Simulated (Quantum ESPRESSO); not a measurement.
# Angle-resolved view of monolayer T-CdI2, part 6 of 7

Wanted: the bands by layer, the work function or ionisation potential, and valence spectra of monolayer T-CdI2. Spin–orbit coupling is left out of the bands unless a step names it.

Quantum ESPRESSO 7.5; DFT, PBEsol, plane waves, ultrasoft GBRV pseudopotentials, scalar-relativistic.

So far. Step 2 (The crystal that the slab is cut from: self-consistent …): At this level the gap is 2.23 eV on the k-mesh of the self-consistent run, which can miss the band edges.

## Step 8: Bands by layer

The bands are solved at chosen points on the fixed potential, and their plane-wave coefficients give each state's share by layer.

The input, bands.in:

```
&control
  calculation = 'bands'
  prefix = 'pes'
  outdir = './tmp'
  pseudo_dir = './pp'
  verbosity = 'high'
/
&system
  ibrav = 0
  nat = 3
  ntyp = 2
  ecutwfc = 40.0
  ecutrho = 200.0
  occupations = 'smearing'
  nbnd = 21
  smearing = 'fd'
  degauss = 0.00147
/
&electrons
  conv_thr = 1.8e-08
  mixing_beta = 0.3
  electron_maxstep = 120
  mixing_mode = 'local-TF'
  diago_full_acc = .true.
/
ATOMIC_SPECIES
I 126.9045 i_pbesol_v1.uspp.F.UPF
Cd 112.4140 cd_pbesol_v1.uspp.F.UPF
CELL_PARAMETERS angstrom
 4.288702930 0.000000000 0.000000000
 -2.144351460 3.714123950 0.000000000
 0.000000000 0.000000000 18.436516310
ATOMIC_POSITIONS crystal
I 0.333333330 0.666666670 0.590422070
Cd 0.666666670 0.333333330 0.500012920
I 0.000000000 0.000000000 0.409653530
K_POINTS crystal
48
 0.33333333 0.33333333 0.00000000 1
 0.31666667 0.31666667 0.00000000 1
 0.30000000 0.30000000 0.00000000 1
 0.28333333 0.28333333 0.00000000 1
 0.26666667 0.26666667 0.00000000 1
 0.25000000 0.25000000 0.00000000 1
 ! [... 40 more points ...]
 0.36666667 0.26666667 0.00000000 1
 0.35000000 0.30000000 0.00000000 1
```

Run with:

```console
$ OMP_NUM_THREADS=1 mpirun -n 4 pw.x -nk 4 -in bands.in > bands.out
```

The program printed:

```text
[banner, memory and clock lines left out]
Program PWSCF v.7.5 starts

          URL

     Atomic positions and unit cell read from directory:
     ./tmp/pes.save/

     Message from routine setup:
     using ibrav=0 with symmetry is DISCOURAGED, use correct ibrav instead

     G-vector sticks info

     bravais-lattice index     =            0
     lattice parameter (alat)  =       8.1045  a.u.
     unit-cell volume          =    1981.7909 (a.u.)^3
     number of atoms/cell      =            3
     number of atomic types    =            2
     number of electrons       =        26.00
     number of Kohn-Sham states=           21
     kinetic-energy cutoff     =      40.0000  Ry
     charge density cutoff     =     200.0000  Ry
     Exchange-correlation= SLA  PW   PSX  PSC
                           (   1   4  10   8   0   0   0)

     celldm(1)=   8.104474  celldm(2)=   0.000000  celldm(3)=   0.000000
     celldm(4)=   0.000000  celldm(5)=   0.000000  celldm(6)=   0.000000

     crystal axes: (cart. coord. in units of alat)
               a(1) = (   1.000000   0.000000   0.000000 )
               a(2) = (  -0.500000   0.866025   0.000000 )
               a(3) = (   0.000000   0.000000   4.298856 )

     reciprocal axes: (cart. coord. in units 2 pi/alat)
               b(1) = (  1.000000  0.577351 -0.000000 )
               b(2) = (  0.000000  1.154701  0.000000 )
               b(3) = (  0.000000 -0.000000  0.232620 )

     PseudoPot. # 1 for I  read from file:
     ./pp/i_pbesol_v1.uspp.F.UPF
     Pseudo is Ultrasoft + core correction, Zval =  7.0
     Generated by new atomic code, or converted to UPF format
     Using radial grid of  893 points,  6 beta functions with:
                l(1) =   0
                l(2) =   0
                l(3) =   1
                l(4) =   1
                l(5) =   2
                l(6) =   2
     Q(r) pseudized with  8 coefficients,  rinner =    1.500   1.500   1.500
                                                       1.500   1.500

     PseudoPot. # 2 for Cd read from file:
     ./pp/cd_pbesol_v1.uspp.F.UPF
     Pseudo is Ultrasoft + core correction, Zval = 12.0
     Generated by new atomic code, or converted to UPF format
     Using radial grid of  889 points,  6 beta functions with:
                l(1) =   0
                l(2) =   0
                l(3) =   1
                l(4) =   1
                l(5) =   2
                l(6) =   2
     Q(r) pseudized with  6 coefficients,  rinner =    1.000   1.000   1.000
                                                       1.000   1.000

     atomic species   valence    mass     pseudopotential
     I                 7.00   126.90450     I ( 1.00)
     Cd               12.00   112.41400     Cd( 1.00)

      6 Sym. Ops. (no inversion) found

                                    s                        frac. trans.

      isym =  1     identity

 cryst.   s( 1) = (     1          0          0      )
                  (     0          1          0      )
                  (     0          0          1      )

 cart.    s( 1) = (  1.0000000 -0.0000000  0.0000000 )
                  (  0.0000000  1.0000000  0.0000000 )
                  (  0.0000000  0.0000000  1.0000000 )

      isym =  2     120 deg rotation - cryst. axis [0,0,1]

 cryst.   s( 2) = (     0          1          0      )
                  (    -1         -1          0      )
                  (     0          0          1      )

 cart.    s( 2) = ( -0.5000000 -0.8660258  0.0000000 )
                  (  0.8660250 -0.5000000  0.0000000 )
                  (  0.0000000  0.0000000  1.0000000 )

      isym =  3     120 deg rotation - cryst. axis [0,0,-1]

 cryst.   s( 3) = (    -1         -1          0      )
                  (     1          0          0      )
                  (     0          0          1      )

 cart.    s( 3) = ( -0.5000000  0.8660258  0.0000000 )
                  ( -0.8660250 -0.5000000  0.0000000 )
                  (  0.0000000  0.0000000  1.0000000 )

      isym =  4     inv. 180 deg rotation - cart. axis [1,0,0]

 cryst.   s( 4) = (    -1          0          0      )
                  (     1          1          0      )
                  (     0          0          1      )

 cart.    s( 4) = ( -1.0000000  0.0000000  0.0000000 )
                  (  0.0000000  1.0000000  0.0000000 )
                  (  0.0000000  0.0000000  1.0000000 )

      isym =  5     inv. 180 deg rotation - cryst. axis [0,1,0]

 cryst.   s( 5) = (     1          1          0      )
                  (     0         -1          0      )
                  (     0          0          1      )

 cart.    s( 5) = (  0.5000000  0.8660258  0.0000000 )
                  (  0.8660250 -0.5000000  0.0000000 )
                  (  0.0000000  0.0000000  1.0000000 )

      isym =  6     inv. 180 deg rotation - cryst. axis [1,1,0]

 cryst.   s( 6) = (     0         -1          0      )
                  (    -1          0          0      )
                  (     0          0          1      )

 cart.    s( 6) = (  0.5000000 -0.8660258  0.0000000 )
                  ( -0.8660250 -0.5000000  0.0000000 )
                  (  0.0000000  0.0000000  1.0000000 )

   Cartesian axes

     site n.     atom                  positions (alat units)
         1        I      tau(   1) = (  -0.0000000   0.5773500   2.5381395  )
         2        Cd     tau(   2) = (   0.5000000   0.2886750   2.1494835  )
         3        I      tau(   3) = (   0.0000000   0.0000000   1.7610415  )

   Crystallographic axes

     site n.     atom                  positions (cryst. coord.)
         1        I      tau(   1) = (  0.3333333  0.6666667  0.5904221  )
         2        Cd     tau(   2) = (  0.6666667  0.3333333  0.5000129  )
         3        I      tau(   3) = (  0.0000000  0.0000000  0.4096535  )

     number of k points=    48  Fermi-Dirac smearing, width (Ry)=  0.0015
                       cart. coord. in units 2pi/alat
        k(    1) = (   0.3333333   0.5773505   0.0000000), wk =   0.0416667
        k(    2) = (   0.3166667   0.5484830   0.0000000), wk =   0.0416667
        k(    3) = (   0.3000000   0.5196155   0.0000000), wk =   0.0416667
        k(    4) = (   0.2833333   0.4907480   0.0000000), wk =   0.0416667
        k(    5) = (   0.2666667   0.4618804   0.0000000), wk =   0.0416667
        k(    6) = (   0.2500000   0.4330129   0.0000000), wk =   0.0416667
        k(    7) = (   0.2333333   0.4041454   0.0000000), wk =   0.0416667
        k(    8) = (   0.2166667   0.3752779   0.0000000), wk =   0.0416667
        k(    9) = (   0.2000000   0.3464103   0.0000000), wk =   0.0416667
        k(   10) = (   0.1833333   0.3175428   0.0000000), wk =   0.0416667
        k(   11) = (   0.1666667   0.2886753   0.0000000), wk =   0.0416667
        k(   12) = (   0.1500000   0.2598077   0.0000000), wk =   0.0416667
        k(   13) = (   0.1333333   0.2309402   0.0000000), wk =   0.0416667
        k(   14) = (   0.1166667   0.2020727   0.0000000), wk =   0.0416667
        k(   15) = (   0.1000000   0.1732052   0.0000000), wk =   0.0416667
        k(   16) = (   0.0833333   0.1443376   0.0000000), wk =   0.0416667
[...]
cryst. coord.
[...]
k(   41) = (   0.4666667   0.0666667   0.0000000), wk =   0.0416667
        k(   42) = (   0.4500000   0.1000000   0.0000000), wk =   0.0416667
        k(   43) = (   0.4333333   0.1333333   0.0000000), wk =   0.0416667
        k(   44) = (   0.4166667   0.1666667   0.0000000), wk =   0.0416667
        k(   45) = (   0.4000000   0.2000000   0.0000000), wk =   0.0416667
        k(   46) = (   0.3833333   0.2333333   0.0000000), wk =   0.0416667
        k(   47) = (   0.3666667   0.2666667   0.0000000), wk =   0.0416667
        k(   48) = (   0.3500000   0.3000000   0.0000000), wk =   0.0416667

     Dense  grid:    94789 G-vectors     FFT dimensions: (  40,  40, 160)

     Smooth grid:    67845 G-vectors     FFT dimensions: (  36,  36, 144)

     Dynamical RAM for                 wfc:       2.71 MB

     Dynamical RAM for     wfc (w. buffer):       2.71 MB

     Dynamical RAM for           str. fact:       2.89 MB

     Dynamical RAM for           local pot:       0.00 MB

     Dynamical RAM for          nlocal pot:       6.98 MB

     Dynamical RAM for                qrad:       2.27 MB

     Dynamical RAM for          rho,v,vnew:      10.20 MB

     Dynamical RAM for           G-vectors:       5.94 MB

     Dynamical RAM for          h,s,v(r/c):       0.08 MB

     Dynamical RAM for          <psi|beta>:       0.02 MB

     Dynamical RAM for                 psi:       5.43 MB

     Dynamical RAM for                hpsi:       5.43 MB

     Dynamical RAM for                spsi:       5.43 MB

     Dynamical RAM for      wfcinit/wfcrot:       5.44 MB

     Dynamical RAM for           addusdens:      69.06 MB

     Check: negative core charge=   -0.000002

     The potential is recalculated from file :
     ./tmp/pes.save/charge-density

     negative rho (up, down):  2.121E-02 0.000E+00
     Starting wfcs are   17 randomized atomic wfcs +    4 random wfcs

     Band Structure Calculation
     Davidson diagonalization with overlap

     Computing kpt #:     1  of    12 on this pool

     Computing kpt #:     2  of    12 on this pool

     Computing kpt #:     3  of    12 on this pool

     Computing kpt #:     4  of    12 on this pool

     Computing kpt #:     5  of    12 on this pool

     Computing kpt #:     6  of    12 on this pool

     Computing kpt #:     7  of    12 on this pool

     Computing kpt #:     8  of    12 on this pool

     Computing kpt #:     9  of    12 on this pool

     Computing kpt #:    10  of    12 on this pool

     Computing kpt #:    11  of    12 on this pool

     Computing kpt #:    12  of    12 on this pool

     ethr =  6.92E-11,  avg # of iterations = 57.8

     End of band structure calculation

          k = 0.3333 0.5774 0.0000 (  8448 PWs)   bands (ev):

   -13.9741 -13.9716  -9.9194  -9.9192  -9.8523  -9.8374  -9.8371  -6.4007
    -4.9924  -4.9911  -4.6286  -3.1511  -3.1504   0.5817   3.6417   3.6426
     5.0116   5.1368   5.5815   5.6713   5.6727

          k = 0.3167 0.5485 0.0000 (  8462 PWs)   bands (ev):

   -13.9784 -13.9704  -9.9278  -9.9170  -9.8569  -9.8408  -9.8253  -6.4004
    -5.0138  -4.9836  -4.5871  -3.1992  -3.1018   0.5785   3.5823   3.6927
     4.9598   5.0977   5.5687   5.6464   5.6915

          k = 0.3000 0.5196 0.0000 (  8460 PWs)   bands (ev):

   -13.9896 -13.9692  -9.9418  -9.9182  -9.8642  -9.8376  -9.8131  -6.3966
    -5.0624  -4.9490  -4.4906  -3.2491  -3.0517   0.5731   3.5030   3.7470
     4.8470   5.0199   5.5135   5.5424   5.7252

          k = 0.2833 0.4907 0.0000 (  8466 PWs)   bands (ev):

   -14.0074 -13.9690  -9.9588  -9.9209  -9.8699  -9.8343  -9.8037  -6.3856
    -5.1029  -4.8941  -4.3707  -3.2962  -3.0048   0.5705   3.4190   3.7932
     4.7135   4.9329   5.3881   5.3965   5.7569

          k = 0.2667 0.4619 0.0000 (  8484 PWs)   bands (ev):

   -14.0320 -13.9699  -9.9762  -9.9240  -9.8748  -9.8324  -9.7992  -6.3642
    -5.1205  -4.8255  -4.2408  -3.3357  -2.9646   0.5737   3.3419   3.8177
     4.5778   4.8434   5.2120   5.2534   5.7314

          k = 0.2500 0.4330 0.0000 (  8482 PWs)   bands (ev):

   -14.0632 -13.9721  -9.9925  -9.9271  -9.8795  -9.8323  -9.8003  -6.3311
    -5.1089  -4.7493  -4.1070  -3.3620  -2.9337   0.5840   3.2789   3.8063
     4.4474   4.7510   5.0177   5.1372   5.6086

          k = 0.2333 0.4041 0.0000 (  8466 PWs)   bands (ev):

   -14.1006 -13.9754 -10.0070  -9.9299  -9.8841  -9.8341  -9.8072  -6.2862
    -5.0659  -4.6712  -3.9730  -3.3699  -2.9139   0.6020   3.2334   3.7488
     4.3217   4.6559   4.8309   5.0516   5.4337

          k = 0.2167 0.3753 0.0000 (  8478 PWs)   bands (ev):

   -14.1433 -13.9800 -10.0194  -9.9328  -9.8890  -9.8377  -9.8192  -6.2312
    -4.9908  -4.5943  -3.8417  -3.3554  -2.9057   0.6273   3.2049   3.6464
     4.1929   4.5523   4.6745   4.9977   5.2485

          k = 0.2000 0.3464 0.0000 (  8468 PWs)   bands (ev):

[...]
4.0513   4.4287   4.5672   4.9832   5.0718

          k = 0.1833 0.3175 0.0000 (  8472 PWs)   bands (ev):

[...]
3.8991   4.2857   4.5110   4.9146   5.0017

          k = 0.1667 0.2887 0.0000 (  8460 PWs)   bands (ev):

[...]
3.7525   4.1334   4.4842   4.7931   5.0229

          k = 0.1500 0.2598 0.0000 (  8438 PWs)   bands (ev):

[...]
3.6330   3.9814   4.4369   4.7434   5.0021

          k = 0.1333 0.2309 0.0000 (  8448 PWs)   bands (ev):

[...]
3.5527   3.8365   4.3368   4.7799   4.9257

          k = 0.1167 0.2021 0.0000 (  8432 PWs)   bands (ev):

[...]
3.5019   3.7036   4.2020   4.8184   4.8652

          k = 0.1000 0.1732 0.0000 (  8422 PWs)   bands (ev):

[...]
3.4638   3.5867   4.0493   4.7011   4.9702

          k = 0.0833 0.1443 0.0000 (  8434 PWs)   bands (ev):

[...]
3.4290   3.4903   3.8942   4.5842   5.0774

[...]
k = 0.4667 0.3464 0.0000 (  8482 PWs)   bands (ev):

[...]
3.8589   4.1807   5.5923   5.6155   5.9486

          k = 0.4500 0.3753 0.0000 (  8492 PWs)   bands (ev):

[...]
3.9091   4.0406   5.6269   5.6510   6.0576

          k = 0.4333 0.4041 0.0000 (  8470 PWs)   bands (ev):

[...]
3.9868   4.0239   5.6711   5.6867   6.1459

          k = 0.4167 0.4330 0.0000 (  8480 PWs)   bands (ev):

[...]
4.1042   4.1918   5.7163   5.7182   6.0787

          k = 0.4000 0.4619 0.0000 (  8464 PWs)   bands (ev):

   -13.9923 -13.9869  -9.9821  -9.9381  -9.8608  -9.8410  -9.7665  -6.4281
    -5.2717  -4.7110  -4.2760  -3.2124  -3.0181   0.4255   3.4313   3.6686
     4.2764   4.4027   5.7301   5.7532   5.9723

          k = 0.3833 0.4907 0.0000 (  8454 PWs)   bands (ev):

   -13.9845 -13.9820  -9.9618  -9.9289  -9.8592  -9.8454  -9.7847  -6.4150
    -5.1903  -4.8253  -4.3793  -3.2319  -3.0394   0.5039   3.5713   3.6126
     4.5028   4.6435   5.7185   5.7432   5.8559

          k = 0.3667 0.5196 0.0000 (  8462 PWs)   bands (ev):

   -13.9798 -13.9760  -9.9427  -9.9215  -9.8570  -9.8475  -9.8039  -6.4060
    -5.1056  -4.9129  -4.4907  -3.2230  -3.0691   0.5526   3.5934   3.6473
     4.7468   4.8866   5.6617   5.6861   5.7787

          k = 0.3500 0.5485 0.0000 (  8448 PWs)   bands (ev):

   -13.9762 -13.9722  -9.9277  -9.9177  -9.8543  -9.8452  -9.8225  -6.4016
    -5.0297  -4.9688  -4.5868  -3.1933  -3.1067   0.5759   3.6059   3.6678
     4.9410   5.0736   5.5928   5.6634   5.7115

     XML data file, pseudopotentials, collected wavefunctions

                                        0.00s GPU  (     735 calls)
```

Run time: 27 s. Hardware: 4 MPI ranks of Intel Xeon 6975P-C (Granite Rapids), shared host; 1.8 min of CPU time.

A(k,E), total over k along the path and E. Zero: valence-band maximum.

Values in eV⁻¹, 12 rows by 16 columns, each cell a mean:
```
1.15 1.05 1.40 2.01 2.51 2.69 2.98 2.88 2.39 1.57 0.95 0.88 0.87 1.06 1.27 1.19
0.08 0.09 0.11 0.18 0.52 0.95 0.87 0.92 0.90 0.77 0.67 0.70 0.72 0.35 0.09 0.08
0.67 0.67 0.71 0.77 0.79 0.61 0.36 0.45 0.76 0.71 0.28 0.12 0.10 0.14 0.42 0.66
0.21 0.21 0.17 0.13 0.14 0.37 0.73 0.58 0.20 0.22 0.62 0.78 0.79 0.76 0.46 0.22
0.06 0.06 0.07 0.08 0.09 0.11 0.14 0.13 0.10 0.09 0.09 0.10 0.11 0.09 0.07 0.06
0.29 0.40 0.51 0.54 0.83 1.38 1.87 1.57 1.00 0.88 0.86 0.84 0.82 0.58 0.36 0.29
1.49 1.50 1.89 2.12 2.69 2.73 2.28 2.56 2.89 2.38 1.94 1.57 1.46 1.50 1.51 1.50
2.01 1.87 1.64 1.59 0.79 0.20 0.16 0.17 0.42 1.00 1.20 1.16 1.25 1.45 1.70 1.99
0.70 0.76 0.71 0.77 0.79 0.78 0.77 0.77 0.78 0.79 0.84 0.93 0.92 0.92 0.90 0.72
0.72 0.67 0.46 0.20 0.12 0.11 0.11 0.11 0.11 0.15 0.37 0.70 0.77 0.77 0.74 0.72
0.05 0.04 0.04 0.03 0.03 0.03 0.03 0.03 0.03 0.03 0.04 0.06 0.07 0.07 0.06 0.05
0.02 0.02 0.02 0.02 0.02 0.01 0.01 0.01 0.01 0.02 0.02 0.15 0.19 0.18 0.12 0.02
```
Columns: k along the path (Å⁻¹) from 0 to 2.31; rows upwards: E (eV) from -6.81 to 6.35.

A(k,E), top over k along the path and E. Zero: valence-band maximum.

Values in eV⁻¹, 12 rows by 16 columns, each cell a mean:
```
0.29 0.28 0.39 0.56 0.62 0.58 0.61 0.60 0.55 0.42 0.28 0.27 0.28 0.31 0.33 0.30
0.02 0.02 0.03 0.05 0.14 0.25 0.22 0.24 0.24 0.21 0.19 0.20 0.21 0.10 0.02 0.02
0.18 0.17 0.17 0.17 0.17 0.14 0.09 0.10 0.17 0.16 0.07 0.03 0.03 0.04 0.11 0.18
0.06 0.06 0.04 0.03 0.03 0.08 0.16 0.13 0.05 0.05 0.14 0.18 0.19 0.19 0.12 0.06
0.02 0.02 0.02 0.02 0.03 0.04 0.04 0.04 0.03 0.03 0.03 0.03 0.03 0.03 0.02 0.02
0.10 0.13 0.16 0.18 0.29 0.49 0.66 0.56 0.36 0.32 0.31 0.30 0.30 0.20 0.12 0.09
0.50 0.50 0.64 0.71 0.88 0.89 0.75 0.84 0.94 0.77 0.61 0.49 0.47 0.50 0.51 0.50
0.64 0.58 0.48 0.48 0.24 0.06 0.05 0.05 0.13 0.30 0.37 0.36 0.39 0.45 0.53 0.64
0.20 0.22 0.18 0.19 0.19 0.19 0.19 0.19 0.19 0.19 0.22 0.27 0.28 0.28 0.27 0.20
0.16 0.16 0.11 0.05 0.03 0.03 0.03 0.03 0.03 0.04 0.09 0.16 0.19 0.18 0.17 0.17
0.01 0.01 0.01 0.01 0.01 0.01 0.01 0.01 0.01 0.01 0.01 0.01 0.01 0.01 0.01 0.01
0.01 0.01 0.00 0.00 0.00 0.00 0.00 0.00 0.00 0.00 0.00 0.01 0.02 0.02 0.01 0.01
```
Columns: k along the path (Å⁻¹) from 0 to 2.31; rows upwards: E (eV) from -6.81 to 6.35.

[end of part 6 of 7]

[Logs are printed without paths, hosts, clocks, repeated set-up lines and the standing remarks that a program may print on its own settings, such as how far it seeks lower states.]

[Hosts, paths, dates, database ids (printed as entryN), source tags and the programs' standing remarks are cut or masked in the printed files.]

[Maps of the electrostatic potential energy from the unnamed code leave out the sawtooth potential of an applied field or a dipole correction, so their vacuum need not be flat; work functions include it.]
